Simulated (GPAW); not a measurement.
# Core-hole calculation of the Mg K edge in MgSe (P6_3mc), part 2 of 3

Aim: the dependence of the Mg K near-edge features of MgSe (P6_3mc) on volume.

GPAW 26.7.0; X-ray absorption from dipole matrix elements to empty bands, plane-wave PAW LDA.

So far. Step 2 (Ground state of the crystal): The mesh shows a gap of 2.41 eV, so the hole is first treated in a charged cell, without the excited electron.

**4. Spectrum with FCH, Mg atom 3**

The holes are 7.3 Å apart. In GPAW the data set carries the hole's charge, so charge=0 means a charged cell and charge=-1 a neutral one. The excited electron is left out and a uniform background balances the charge. After the field has converged, empty bands are computed with the density fixed and the dipole matrix elements are summed.

The absorber has 4 Se at 2.57 Å (tetrahedral, site symmetry 3m).

Input file xas.py:

```python
import numpy as np
from ase import Atoms
from ase.parallel import parprint, paropen
from gpaw import GPAW, PW, FermiDirac, Mixer, MixerDif, setup_paths
from gpaw.test import gen
setup_paths.insert(0, '.')
gen('Mg', name='fch1s', xcname='LDA', corehole=(1, 0, 1), write_xml=True)
from gpaw.mpi import world
world.barrier()

atoms = Atoms('Se6Mg6',
    cell=[[6.33220082, 3.65589785, 0],
     [6.33220082, -3.65589785, 0],
     [-4.22146721, 0, -6.81671783]],
    scaled_positions=[[0.20777075, 0.54110408, 0.62331224],
     [0.54110408, 0.87443741, 0.62331224],
     [0.87443741, 0.20777075, 0.62331224],
     [0.04110408, 0.70777075, 0.12331224],
     [0.37443741, 0.04110408, 0.12331224],
     [0.70777075, 0.37443741, 0.12331224],
     [0.00056259, 0.33389592, 0.00168776],
     [0.33389592, 0.66722925, 0.00168776],
     [0.66722925, 0.00056259, 0.00168776],
     [0.16722925, 0.83389592, 0.50168776],
     [0.50056259, 0.16722925, 0.50168776],
     [0.83389592, 0.50056259, 0.50168776]],
    pbc=True)
atoms.calc = calc = GPAW(legacy_gpaw=True, mode=PW(430), xc='LDA', setups={6: 'fch1s'},
    kpts={'size': (2, 2, 2), 'gamma': True}, occupations=FermiDirac(0.02),
    charge=0, mixer=Mixer(0.1, 5, 50), maxiter=150,
    convergence={'density': 0.0001}, txt='scf.txt')
energy = atoms.get_potential_energy() + calc.get_reference_energy()
ef = calc.get_fermi_level()
out = dict(energy=energy, fermi=ef, forces=atoms.get_forces().tolist())
parprint(f'all-electron energy {energy:.4f} eV, Fermi level {ef:.4f} eV')
ev = np.array([[calc.get_eigenvalues(k, s) for k in range(len(calc.get_ibz_k_points()))] for s in range(calc.get_number_of_spins())])
out['homo'], out['lumo'], out['counts'] = ev[ev < ef].max(), ev[ev > ef].min(), sorted(set((ev < ef).sum((0, 2)).tolist()))
out['filled'] = (ev[:, 0] < ef).sum(1).tolist()

from ase.units import Ha
from gpaw.xas import dipole_matrix_elements
nb = int(calc.get_number_of_electrons() / 2) + 190
top, nb = nb, nb + 8 + nb // 12
nscf = calc.fixed_density(kpts={'size': (3, 3, 3), 'gamma': True}, nbands=nb,
    convergence={'bands': top, 'eigenstates': 1e-5}, maxiter=60, txt='nscf.txt')
cell = atoms.cell.array
ops = [cell.T @ U.T @ np.linalg.inv(cell.T) for U in nscf.wfs.kd.symmetry.op_scc]
filled = [48]  # bands filled in the ground state, by spin
E = np.arange(-6, 34, 0.1)
fwhm = np.interp(E, [4, 25], [0.9, 3.5])
Y, X, zero, highest = 0, 0, 1e9, 1e9
for spin in range(nscf.get_number_of_spins()):
    wfs = nscf.wfs
    A = dipole_matrix_elements(wfs.setups[6])
    eps = np.zeros((wfs.kd.nibzkpts, nb))
    d = np.zeros((3, A.shape[1], wfs.kd.nibzkpts, nb), complex)
    for kpt in wfs.kpt_u:
        if kpt.s == spin and 6 in kpt.P_ani:
            eps[kpt.k] = kpt.eps_n * Ha
            d[:, :, kpt.k] = (kpt.weight * wfs.nspins / 2) ** 0.5 * np.inner(A, kpt.P_ani[6])
    world.sum(eps)
    world.sum(d)
    T = np.einsum('amkn,bmkn->abkn', d, d.conj()).real
    T = sum(np.einsum('ai,ijkn,bj->abkn', R, T, R) for R in ops) / len(ops)
    empty = np.ones_like(eps, bool) & (np.arange(nb) >= filled[spin])
    zero, highest = min(zero, eps[empty].min()), min(highest, eps[:, top - 1].min())
    lines = [(eps, T, empty)] if spin == 0 else lines + [(eps, T, empty)]
for eps, T, empty in lines:
    f = np.einsum('aakn->akn', T).reshape(3, -1)
    x = eps.ravel() - zero
    w = np.interp(x, E, fwhm) / 2.35482
    g = np.exp(-0.5 * ((E[:, None] - x) / w) ** 2) / (w * (2 * np.pi) ** 0.5)
    Y = Y + (f * empty.ravel()) @ g.T
    X = X + (f * ~empty.ravel()) @ g.T
out.update(E=E.round(2).tolist(), xas=Y.tolist(), xes=X.tolist(), zero=zero, valid=highest - zero, nk=len(eps), nb=nb)
for i in range(0, len(E), 10):
    parprint(f'{E[i]:7.2f}', *(f'{v:10.3e}' for v in Y[:, i]))
import json
with paropen('out.json', 'w') as f:
    json.dump(out, f)
```

Launch:

```sh
OMP_NUM_THREADS=1 mpirun -n 2 gpaw python xas.py
```

Numbers of over 12 decimals in the logs are rounded to 6 here.

Log:

```text
Input parameters:
  convergence: {density: 0.0001}
  kpts: {gamma: True,
         size: (2, 2, 2)}
  maxiter: 150
  mixer: {backend: pulay,
          beta: 0.1,
          method: separate,
          nmaxold: 5,
          weight: 50}
  mode: {ecut: 430.0,
         name: pw}
  occupations: {fixmagmom: False,
                name: fermi-dirac,
                width: 0.02}
  setups: {6: fch1s}

Initialize ...

[... PAW data sets ...]

Reference energy: -427350.627987  # eV

Spin-paired calculation

[... convergence settings ...]
Symmetries present (total): 1
  [... symmetry matrices ...]

8 k-points: 2 x 2 x 2 Monkhorst-Pack grid + [1/4,1/4,1/4]
8 k-points in the irreducible part of the Brillouin zone
       k-points in crystal coordinates                weights
   0:     0.00000000    0.00000000    0.00000000          1/8
   1:     0.00000000    0.00000000    0.50000000          1/8
   2:     0.00000000    0.50000000    0.00000000          1/8
   3:     0.00000000    0.50000000    0.50000000          1/8
   4:     0.50000000    0.00000000    0.00000000          1/8
   5:     0.50000000    0.00000000    0.50000000          1/8
   6:     0.50000000    0.50000000    0.00000000          1/8
   7:     0.50000000    0.50000000    0.50000000          1/8

Wave functions: Plane wave expansion
  Cutoff energy: 430.000 eV
  Number of coefficients (min, max): 6366, 6449
  Pulay-stress correction: 0.000000 eV/Ang^3 (de/decut=0.000000)
  Using FFTW library
  Wavefunction extrapolation:
    Improved wavefunction reuse through dual PAW basis

Occupation numbers: Fermi-Dirac:
  width: 0.0200  # eV

Eigensolver
   Davidson(niter=2)

Densities:
  Coarse grid: 35*35*40 grid
  Fine grid: 70*70*80 grid
  Total Charge: 1.000000

Density mixing:
  Method: separate
  Backend: pulay
  Linear mixing parameter: 0.1
  old densities: 5
  Width of damping distribution: 1.1
  Damping of long wavelength oscillations: 50

[... Hamiltonian set-up ...]
Number of atoms: 12
Number of atomic orbitals: 72
Number of bands in calculation: 62
Number of valence electrons: 96
Bands to converge: occupied

... initialized

Initializing position-dependent things.

Density initialized from atomic densities
Creating initial wave functions:
  62 bands from LCAO basis set

               Mg
         Se        Se
        Mg        Mg
            Se
         Mg        Mg
               Se
            Mg
        Se        Se

Atomic positions and initial magnetic moments

Positions:
   0 Se     2.110734   -1.218633   -4.248944    ( 0.0000,  0.0000,  0.0000)
   1 Se     6.332201   -1.218633   -4.248944    ( 0.0000,  0.0000,  0.0000)
   2 Se     4.221467    2.437265   -4.248944    ( 0.0000,  0.0000,  0.0000)
   3 Se     4.221467   -2.437265   -0.840585    ( 0.0000,  0.0000,  0.0000)
   4 Se     2.110734    1.218633   -0.840585    ( 0.0000,  0.0000,  0.0000)
   5 Se     6.332201    1.218633   -0.840585    ( 0.0000,  0.0000,  0.0000)
   6 Mg     2.110734   -1.218633   -0.011505    ( 0.0000,  0.0000,  0.0000)
   7 Mg     6.332201   -1.218633   -0.011505    ( 0.0000,  0.0000,  0.0000)
   8 Mg     4.221467    2.437265   -0.011505    ( 0.0000,  0.0000,  0.0000)
   9 Mg     4.221467   -2.437265   -3.419864    ( 0.0000,  0.0000,  0.0000)
  10 Mg     2.110734    1.218633   -3.419864    ( 0.0000,  0.0000,  0.0000)
  11 Mg     6.332201    1.218633   -3.419864    ( 0.0000,  0.0000,  0.0000)

Unit cell:
           periodic     x           y           z      points  spacing
  1. axis:    yes    6.332201    3.655898    0.000000    35     0.1728
  2. axis:    yes    6.332201   -3.655898    0.000000    35     0.1728
  3. axis:    yes   -4.221467    0.000000   -6.816718    40     0.1704

  Lengths:   7.311796   7.311796   8.018006
  Angles:  117.126781 117.126781  60.000000

Effective grid spacing dv^(1/3) = 0.1861

iter:   1   -64.537207
iter:   2   -63.482124   -1.01  -1.12
iter:   3   -62.091211   -0.92  -1.20
iter:   4   -62.005225   -1.89  -1.50
iter:   5   -61.992266   -2.23  -1.63
iter:   6   -61.985418c  -2.41  -1.93
iter:   7   -61.963052c  -3.50  -2.27
iter:   8   -61.963342c  -4.30  -2.96
iter:   9   -61.962369c  -4.54  -2.91
iter:  10   -61.962350c  -5.39  -3.46
iter:  11   -61.962331c  -5.79  -3.53
iter:  12   -61.962330c  -6.18  -3.79
iter:  13   -61.962330c  -6.78  -3.91
iter:  14   -61.962328c  -6.59  -3.97
iter:  15   -61.962328c  -7.39  -4.62c
iter:  16   -61.962328c  -7.85c -4.70c

Converged after 16 iterations.

Dipole moment: (-7.268544, 0.100050, 12.920992) |e|*Ang

Energy contributions relative to reference atoms: (reference = -427350.627987)

Kinetic:        +26.635427
Potential:      -36.894437
External:        +0.000000
XC:             -51.014766
Entropy (-ST):   -0.000000
Local:           -0.688552
SIC:             +0.000000
--------------------------
Free energy:    -61.962328
Extrapolated:   -61.962328

Showing only first 2 kpts
 Kpt  Band  Eigenvalues  Occupancy
  0    46      1.94208    2.00000
  0    47      1.94208    2.00000
  0    48      3.79568    0.00000
  0    49      5.36874    0.00000

  1    46      1.85793    2.00000
  1    47      1.85793    2.00000
  1    48      4.89772    0.00000
[...]
Fermi level: 2.41224

Gap: 1.854 eV
Transition (v -> c):
  (s=0, k=0, n=47, [0.00, 0.00, 0.00]) -> (s=0, k=0, n=48, [0.00, 0.00, 0.00])
No difference between direct/indirect transitions

Forces in eV/Ang:
  0 Se   -0.00000    0.00000   -0.00502
  1 Se    0.00000   -0.00000    0.07930
  2 Se    0.00000    0.00000   -1.02431
  3 Se   -0.92244    0.48187    0.29327
  4 Se    0.04391   -1.03979    0.29327
  5 Se    0.87853    0.55792    0.29327
  6 Mg    0.00000   -0.00000    0.11902
  7 Mg    0.00000    0.00000    0.43326
  8 Mg    0.00000    0.00000    0.47561
  9 Mg   -0.05858    0.31590   -0.31915
 10 Mg   -0.24429   -0.20868   -0.31915
 11 Mg    0.30286   -0.10722   -0.31915
Scalar-relativistic atomic LDA calculation for Mg (Magnesium, Z=12)
Core hole in 1s state (1s occupation: 1.0)
450 radial gridpoints.
|------------------------------------------------|
|------------------------------------------------|
[... the atom generator's iteration count ...]

Energy contributions:
-------------------------
Kinetic:     +150.936470
XC:           -12.517816
Potential:   -289.511143
-------------------------
Total:       -151.092490

state      eigenvalue         ekin         rmax
-----------------------------------------------
1s^1.0 :   -50.674449    69.724812        0.084
2s^2.0 :    -4.035788    10.031038        0.518
2p^6.0 :    -2.903993     9.772171        0.430
3s^2.0 :    -0.536168     1.258278        2.050
3p^0.0 :    -0.343172     0.932201        2.381
-----------------------------------------------
(units: Bohr and Hartree)

Generating PAW setup
Kinetic energy of the core from tauc = 69.854286
Cutoffs:
rc(s)=2.060
rc(p)=2.050
rc(d)=1.960
rc(vbar)=2.000
rc(comp)=1.950
rc(nct)=2.060

Kinetic energy of the core states: 69.724812
Charge: 1.0
Core electrons: 1.0
Valence electrons: 10.0
Pseudo-core charge: 0.000000
Shape function alpha=2.630
Pseudo-electron charge 2.585279
state    eigenvalue         norm
--------------------------------
2s(2) :    -4.035788     0.092931
3s(2) :    -0.536168     1.052414
2p(6) :    -2.903993     0.049098
3p(0) :    -0.343172     1.000690
*d    :     0.000000
--------------------------------

Diagonalizing with gridspacing h=0.050

state   all-electron     PAW
-------------------------------
2s:      -4.035788    -4.036322
2p:      -2.903993    -2.904657
*d:                   -0.118527
*f:                   -0.020612
-------------------------------
all-electron energy -427412.5903 eV, Fermi level 2.4122 eV
[...]
31.00  6.228e-06  6.228e-06  5.429e-06
  32.00  5.593e-06  5.593e-06  6.135e-06
  33.00  5.380e-06  5.380e-06  7.079e-06
```

Wall time 8.1 min (2 MPI ranks of Arm Neoverse V1, shared host); peak memory 0.62 GiB.

The Mg K spectrum, Mg atom 3, full core hole (charged cell) (energy from the lowest empty level; intensity scaled to a mean of 1 over the first 20 eV; polarised curves are means over the symmetry-equivalent atoms):

| E (eV) | isotropic | ε ⊥ c | ε ∥ c |
| --- | --- | --- | --- |
| -2.0 | 0.00 | 0.00 | 0.00 |
| -1.5 | 0.00 | 0.00 | 0.00 |
| -1.0 | 0.00 | 0.00 | 0.00 |
| -0.5 | 0.00 | 0.00 | 0.00 |
| 0.0 | 0.00 | 0.00 | 0.00 |
| 0.5 | 0.03 | 0.02 | 0.04 |
| 1.0 | 0.18 | 0.18 | 0.19 |
| 1.5 | 0.87 | 0.90 | 0.81 |
| 2.0 | 2.03 | 2.02 | 2.05 |
| 2.5 | 2.43 | 2.28 | 2.72 |
| 3.0 | 1.92 | 1.82 | 2.10 |
| 3.5 | 1.60 | 1.60 | 1.60 |
| 4.0 | 1.83 | 1.87 | 1.74 |
| 4.5 | 2.02 | 2.20 | 1.66 |
| 5.0 | 1.80 | 2.05 | 1.30 |
| 5.5 | 1.20 | 1.21 | 1.18 |
| 6.0 | 0.95 | 0.83 | 1.19 |
| 6.5 | 1.01 | 0.90 | 1.21 |
| 7.0 | 1.03 | 1.00 | 1.09 |
| 7.5 | 0.98 | 0.98 | 0.99 |
| 8.0 | 0.95 | 0.90 | 1.03 |
| 8.5 | 0.88 | 0.81 | 1.02 |
| 9.0 | 0.86 | 0.81 | 0.95 |
| 9.5 | 0.89 | 0.89 | 0.88 |
| 10.0 | 0.89 | 0.93 | 0.81 |
| 10.5 | 0.89 | 0.94 | 0.78 |
| 11.0 | 0.94 | 1.00 | 0.81 |
| 11.5 | 1.00 | 1.06 | 0.89 |
| 12.0 | 0.99 | 1.02 | 0.92 |
| 12.5 | 0.88 | 0.88 | 0.87 |
| 13.0 | 0.76 | 0.74 | 0.80 |
| 13.5 | 0.69 | 0.65 | 0.78 |
| 14.0 | 0.68 | 0.62 | 0.79 |
| 14.5 | 0.70 | 0.65 | 0.82 |
| 15.0 | 0.75 | 0.71 | 0.84 |
| 15.5 | 0.80 | 0.78 | 0.85 |
| 16.0 | 0.83 | 0.83 | 0.84 |
| 16.5 | 0.83 | 0.85 | 0.80 |
| 17.0 | 0.81 | 0.84 | 0.76 |
| 17.5 | 0.78 | 0.82 | 0.71 |
| 18.0 | 0.75 | 0.79 | 0.67 |
| 18.5 | 0.72 | 0.76 | 0.62 |
| 19.0 | 0.69 | 0.74 | 0.60 |
| 19.5 | 0.67 | 0.71 | 0.59 |
| 20.0 | 0.65 | 0.68 | 0.61 |
| 20.5 | 0.65 | 0.65 | 0.64 |
| 21.0 | 0.65 | 0.63 | 0.68 |
| 21.5 | 0.65 | 0.62 | 0.71 |
| 22.0 | 0.65 | 0.61 | 0.74 |
| 22.5 | 0.65 | 0.61 | 0.74 |
| 23.0 | 0.64 | 0.60 | 0.71 |
| 23.5 | 0.62 | 0.59 | 0.67 |
| 24.0 | 0.60 | 0.58 | 0.63 |
| 24.5 | 0.57 | 0.57 | 0.59 |
| 25.0 | 0.56 | 0.56 | 0.56 |
| 25.5 | 0.55 | 0.55 | 0.55 |
| 26.0 | 0.55 | 0.55 | 0.55 |
| 26.5 | 0.56 | 0.56 | 0.56 |
| 27.0 | 0.58 | 0.58 | 0.58 |
| 27.5 | 0.60 | 0.60 | 0.60 |
| 28.0 | 0.63 | 0.64 | 0.60 |
| 28.5 | 0.65 | 0.67 | 0.60 |
| 29.0 | 0.66 | 0.70 | 0.59 |
| 29.5 | 0.67 | 0.72 | 0.58 |
| 30.0 | 0.66 | 0.71 | 0.56 |
| 30.5 | 0.65 | 0.69 | 0.56 |
| 31.0 | 0.63 | 0.65 | 0.57 |
| 31.5 | 0.61 | 0.62 | 0.60 |
| 32.0 | 0.61 | 0.59 | 0.64 |

Main maxima below 24 eV (height): 2.4 eV (2.44), 4.6 eV (2.03), 6.8 eV (1.04), 11.7 eV (1.01) and 16.3 eV (0.84). A K edge sees empty p states on the absorber.

The hole costs E(hole) − E(ground) = 1304.74 eV, and the lowest empty level of the hole cell on the spectrum's mesh lies at 3.80 eV, which puts the zero at 1308.53 eV. One term is added: -12.89 eV, since the hole is spin-paired here and a spin-polarised one costs that much less in the free atom (computed apart). The photon energy is then 1295.64 eV. The tabulated edge of the element is 1303 eV. The functional and the charged cell's background leave an error in such absolute values: in the free atom LDA prices this hole 6.5 eV below PBE (computed apart), and PBE is itself good to a few eV.

**5. Supercell without a hole, the energy reference**

The cell and mesh change for the next run, so it gets a reference energy of its own.

The cell differs from the one that the last finished run ended in (a 7.312 → 7.086 Å, b 7.312 → 7.086 Å, c 8.018 → 7.770 Å).

Input file scf.py:

```python
import numpy as np
from ase import Atoms
from ase.parallel import parprint, paropen
from gpaw import GPAW, PW, FermiDirac, Mixer, MixerDif, setup_paths
from gpaw.test import gen
setup_paths.insert(0, '.')
gen('Mg', name='nch1s', xcname='LDA', corehole=(1, 0, 0), write_xml=True)
from gpaw.mpi import world
world.barrier()

atoms = Atoms('Se6Mg6',
    cell=[[6.13623255, 3.54275552, 0],
     [6.13623256, -3.54275552, 0],
     [-4.0908217, 0, -6.60575479]],
    scaled_positions=[[0.20777075, 0.54110408, 0.62331224],
     [0.54110408, 0.87443741, 0.62331224],
     [0.87443741, 0.20777075, 0.62331224],
     [0.04110408, 0.70777075, 0.12331224],
     [0.37443741, 0.04110408, 0.12331224],
     [0.70777075, 0.37443741, 0.12331224],
     [0.00056259, 0.33389592, 0.00168776],
     [0.33389592, 0.66722925, 0.00168776],
     [0.66722925, 0.00056259, 0.00168776],
     [0.16722925, 0.83389592, 0.50168776],
     [0.50056259, 0.16722925, 0.50168776],
     [0.83389592, 0.50056259, 0.50168776]],
    pbc=True)
atoms.calc = calc = GPAW(legacy_gpaw=True, mode=PW(430), xc='LDA', setups={6: 'nch1s'},
    kpts={'size': (3, 3, 3), 'gamma': True}, occupations=FermiDirac(0.02),
    charge=0, mixer=Mixer(0.1, 5, 50), maxiter=150,
    convergence={'density': 0.0001}, txt='scf.txt')
energy = atoms.get_potential_energy() + calc.get_reference_energy()
ef = calc.get_fermi_level()
out = dict(energy=energy, fermi=ef, forces=atoms.get_forces().tolist())
parprint(f'all-electron energy {energy:.4f} eV, Fermi level {ef:.4f} eV')
ev = np.array([[calc.get_eigenvalues(k, s) for k in range(len(calc.get_ibz_k_points()))] for s in range(calc.get_number_of_spins())])
out['homo'], out['lumo'], out['counts'] = ev[ev < ef].max(), ev[ev > ef].min(), sorted(set((ev < ef).sum((0, 2)).tolist()))
out['filled'] = (ev[:, 0] < ef).sum(1).tolist()
import json
with paropen('out.json', 'w') as f:
    json.dump(out, f)
```

Launch:

```sh
OMP_NUM_THREADS=1 mpirun -n 2 gpaw python scf.py
```

Log:

```text
Input parameters:
  convergence: {density: 0.0001}
  kpts: {gamma: True,
         size: (3, 3, 3)}
  maxiter: 150
  mixer: {backend: pulay,
          beta: 0.1,
          method: separate,
          nmaxold: 5,
          weight: 50}
  mode: {ecut: 430.0,
         name: pw}
  occupations: {fixmagmom: False,
                name: fermi-dirac,
                width: 0.02}
  setups: {6: nch1s}

Initialize ...

[...]
2s(2) :    -2.913890     0.147237
3s(2) :    -0.175717     1.006311
2p(6) :    -1.717103     0.101380
3p(0) :    -0.050476     0.993759
*d    :     0.000000
--------------------------------

Diagonalizing with gridspacing h=0.050

state   all-electron     PAW
-------------------------------
2s:      -2.913890    -2.914469
2p:      -1.717103    -1.717995
*d:                    0.032132
*f:                    0.068122
-------------------------------
all-electron energy -428717.2925 eV, Fermi level 3.3929 eV
[key lines of the parts left out:]
Converged after 14 iterations.
Dipole moment: (-6.133205, 0.000001, 12.904486) |e|*Ang
Free energy:    -50.870572
Fermi level: 3.39290
```

The job ended after 76 s (2 MPI ranks; peak memory 0.32 GiB; 2.5 min of CPU time).

Reference energy: -428717.292 eV with the cores included.

**6. Spectrum with FCH, Mg atom 3**

Shorter bonds are expected to push antibonding states and scattering resonances up, and longer ones down; the cell is scaled to test that.

Changed against the first core-hole run: volume scale from 1 to 0.91; the field's mesh follows (2×2×2 to 3×3×3).

xas.py: that of step 4 with these lines changed.

```diff
@@ -11,5 +11,5 @@
 atoms = Atoms('Se6Mg6',
-    cell=[[6.33220082, 3.65589785, 0],
-     [6.33220082, -3.65589785, 0],
-     [-4.22146721, 0, -6.81671783]],
+    cell=[[6.13623255, 3.54275552, 0],
+     [6.13623256, -3.54275552, 0],
+     [-4.0908217, 0, -6.60575479]],
     scaled_positions=[[0.20777075, 0.54110408, 0.62331224],
@@ -28,3 +28,3 @@
 atoms.calc = calc = GPAW(legacy_gpaw=True, mode=PW(430), xc='LDA', setups={6: 'fch1s'},
-    kpts={'size': (2, 2, 2), 'gamma': True}, occupations=FermiDirac(0.02),
+    kpts={'size': (3, 3, 3), 'gamma': True}, occupations=FermiDirac(0.02),
     charge=0, mixer=Mixer(0.1, 5, 50), maxiter=150,
@@ -41,3 +41,3 @@
 from gpaw.xas import dipole_matrix_elements
-nb = int(calc.get_number_of_electrons() / 2) + 190
+nb = int(calc.get_number_of_electrons() / 2) + 173
 top, nb = nb, nb + 8 + nb // 12
```

Launch:

```sh
OMP_NUM_THREADS=1 mpirun -n 2 gpaw python xas.py
```

Log:

```text
Input parameters:
  convergence: {density: 0.0001}
  kpts: {gamma: True,
         size: (3, 3, 3)}
  maxiter: 150
  mixer: {backend: pulay,
          beta: 0.1,
          method: separate,
          nmaxold: 5,
          weight: 50}
  mode: {ecut: 430.0,
         name: pw}
  occupations: {fixmagmom: False,
                name: fermi-dirac,
                width: 0.02}
  setups: {6: fch1s}

Initialize ...

[...]
*d    :     0.000000
--------------------------------

Diagonalizing with gridspacing h=0.050

state   all-electron     PAW
-------------------------------
2s:      -4.035788    -4.036322
2p:      -2.903993    -2.904657
*d:                   -0.118527
*f:                   -0.020612
-------------------------------
all-electron energy -427413.5839 eV, Fermi level 3.3062 eV
[...]
32.00  6.348e-06  6.348e-06  4.886e-06
  33.00  5.655e-06  5.656e-06  5.244e-06
[key lines of the parts left out:]
Converged after 16 iterations.
Dipole moment: (-5.876221, 0.099308, 13.396463) |e|*Ang
Free energy:    -62.955912
Fermi level: 3.30625
```

Elapsed: 7.1 min, on 2 MPI ranks; peak memory 0.6 GiB; 14 min of CPU time.

| E (eV) | first run | this run |
| --- | --- | --- |
| -2.0 | 0.00 | 0.00 |
| -1.0 | 0.00 | 0.00 |
| 0.0 | 0.00 | 0.01 |
| 1.0 | 0.18 | 0.54 |
| 2.0 | 2.03 | 2.12 |
| 3.0 | 1.92 | 1.50 |
| 4.0 | 1.83 | 1.80 |
| 5.0 | 1.80 | 1.52 |
| 6.0 | 0.95 | 0.93 |
| 7.0 | 1.03 | 1.02 |
| 8.0 | 0.95 | 0.97 |
| 9.0 | 0.86 | 0.85 |
| 10.0 | 0.89 | 0.84 |
| 11.0 | 0.94 | 0.88 |
| 12.0 | 0.99 | 1.05 |
| 13.0 | 0.76 | 0.91 |
| 14.0 | 0.68 | 0.73 |
| 15.0 | 0.75 | 0.71 |
| 16.0 | 0.83 | 0.81 |
| 17.0 | 0.81 | 0.85 |
| 18.0 | 0.75 | 0.80 |
| 19.0 | 0.69 | 0.72 |
| 20.0 | 0.65 | 0.67 |
| 21.0 | 0.65 | 0.64 |
| 22.0 | 0.65 | 0.63 |
| 23.0 | 0.64 | 0.64 |
| 24.0 | 0.60 | 0.62 |
| 25.0 | 0.56 | 0.58 |
| 26.0 | 0.55 | 0.53 |
| 27.0 | 0.58 | 0.52 |
| 28.0 | 0.63 | 0.54 |
| 29.0 | 0.66 | 0.58 |
| 30.0 | 0.66 | 0.63 |
| 31.0 | 0.63 | 0.64 |

The scaled spectrum changes by 14 % r.m.s. A shift of -0.2 eV leaves 9 %. The highest intensity below 16 eV goes from 2.4 eV (2.44) to 2.2 eV (2.17).

The photon energy of the zero moves by +0.13 eV.

(Continued in part 3 of 3.)

[Banner, clock and machine lines of the logs are left out without a mark of their own.]

[Logs are printed without paths, hosts, clocks, repeated set-up lines and the standing remarks that a program may print on its own settings, such as how far it seeks lower states.]

[Hosts, paths, dates, database ids (printed as entryN), source tags and the programs' standing remarks are cut or masked in the printed files.]

[Lists of maxima count a maximum above −3 eV only where it reaches 4 % of the highest in the window and stands out from its surroundings by 2 % of it (1.5 % where it reaches 55 %); shoulders and weaker maxima are passed over, and of the rest the first, up to two pre-edge ones and the few strongest are named.]
